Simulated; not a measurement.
In doubt: masses and optical values from hybrid runs of this build are listed as unsure (in some of the runs), which bears on the screening that GW takes from such a start.

System: LaGaO3 (Pnma).

```
La Ga O
1.0
     5.48589    0.00000    0.00000
     0.00000    7.76421    0.00000
     0.00000    0.00000    5.51395
La Ga O
4 4 12
Direct
  0.98000 0.25000 0.00500
  0.02000 0.75000 0.99500
  0.52000 0.75000 0.50500
  0.48000 0.25000 0.49500
  0.00000 0.00000 0.50000
  0.00000 0.50000 0.50000
  0.50000 0.00000 0.00000
  0.50000 0.50000 0.00000
  0.51300 0.25000 0.92900
  0.48700 0.75000 0.07100
  0.98700 0.75000 0.42900
  0.01300 0.25000 0.57100
  0.72300 0.03670 0.28100
  0.27700 0.53670 0.71900
  0.77700 0.96330 0.78100
  0.22300 0.46330 0.21900
  0.27700 0.96330 0.71900
  0.72300 0.46330 0.28100
  0.22300 0.03670 0.21900
  0.77700 0.53670 0.78100
```

The cell and positions come from the Crystallography Open Database and are kept as given unless a step says otherwise. Spin-orbit coupling is left out unless a run names it.

Gaps computed with an electronic-structure code without a self-energy: HSE06 5.54 eV.

What gap should G0W0 on HSE06 give (4×2×4 mesh, 1508 empty bands, screening to 200 eV, hard PAW files)?

About 6.33 eV: on its mesh the run moves the gap from 5.56 eV by +0.77 eV. Bands and cutoff are finite, so the gap is not at the basis limit. The miss can reach some tenths of an eV and take either sign; the mesh is an error of its own. The 4×2×4 mesh is coarse for this cell (its supercell is 16 Å along the shortest edge). The RPA ε∞ on it, from the HSE06 start, is 3.79, 3.80 and 3.89; such meshes misread the long-range screening, most where the gap is narrow. Empty 4f levels lie among the conduction bands. Their place in the start is unsure; it enters the screening, and the edge itself where they lie low. The many-body steps are scalar-relativistic: spin-orbit coupling is not in them.

Run times and hardware (HSE06, LaGaO3, 20 atoms, k-mesh 4×2×4), all on 1 × NVIDIA GB200 with 16 threads of Arm Neoverse V2, shared host:

| run | cutoff | empty bands | screening cutoff | frequencies | wall time |
| --- | --- | --- | --- | --- | --- |
| SCF and bands | 420 eV | – | – | – | 25 s |
| G0W0 | 1020 eV | 1508 | 200 eV | contour deformation | 13 min |

[Paths, hosts, dates, memory and timing lines, banners, echoed tables and standing remarks are left out of the program output.]

[Logs are printed without paths, hosts, clocks, repeated set-up lines and the standing remarks that a program may print on its own settings, such as how far it seeks lower states.]

[Runs of the session that timed out or met a known fault of the program may be left out.]

[Cells called generated may have been cut or substituted from an entry of the Crystallography Open Database or the Materials Project.]

[Hosts, paths, dates, database ids (printed as entryN), source tags and the programs' standing remarks are cut or masked in the printed files.]
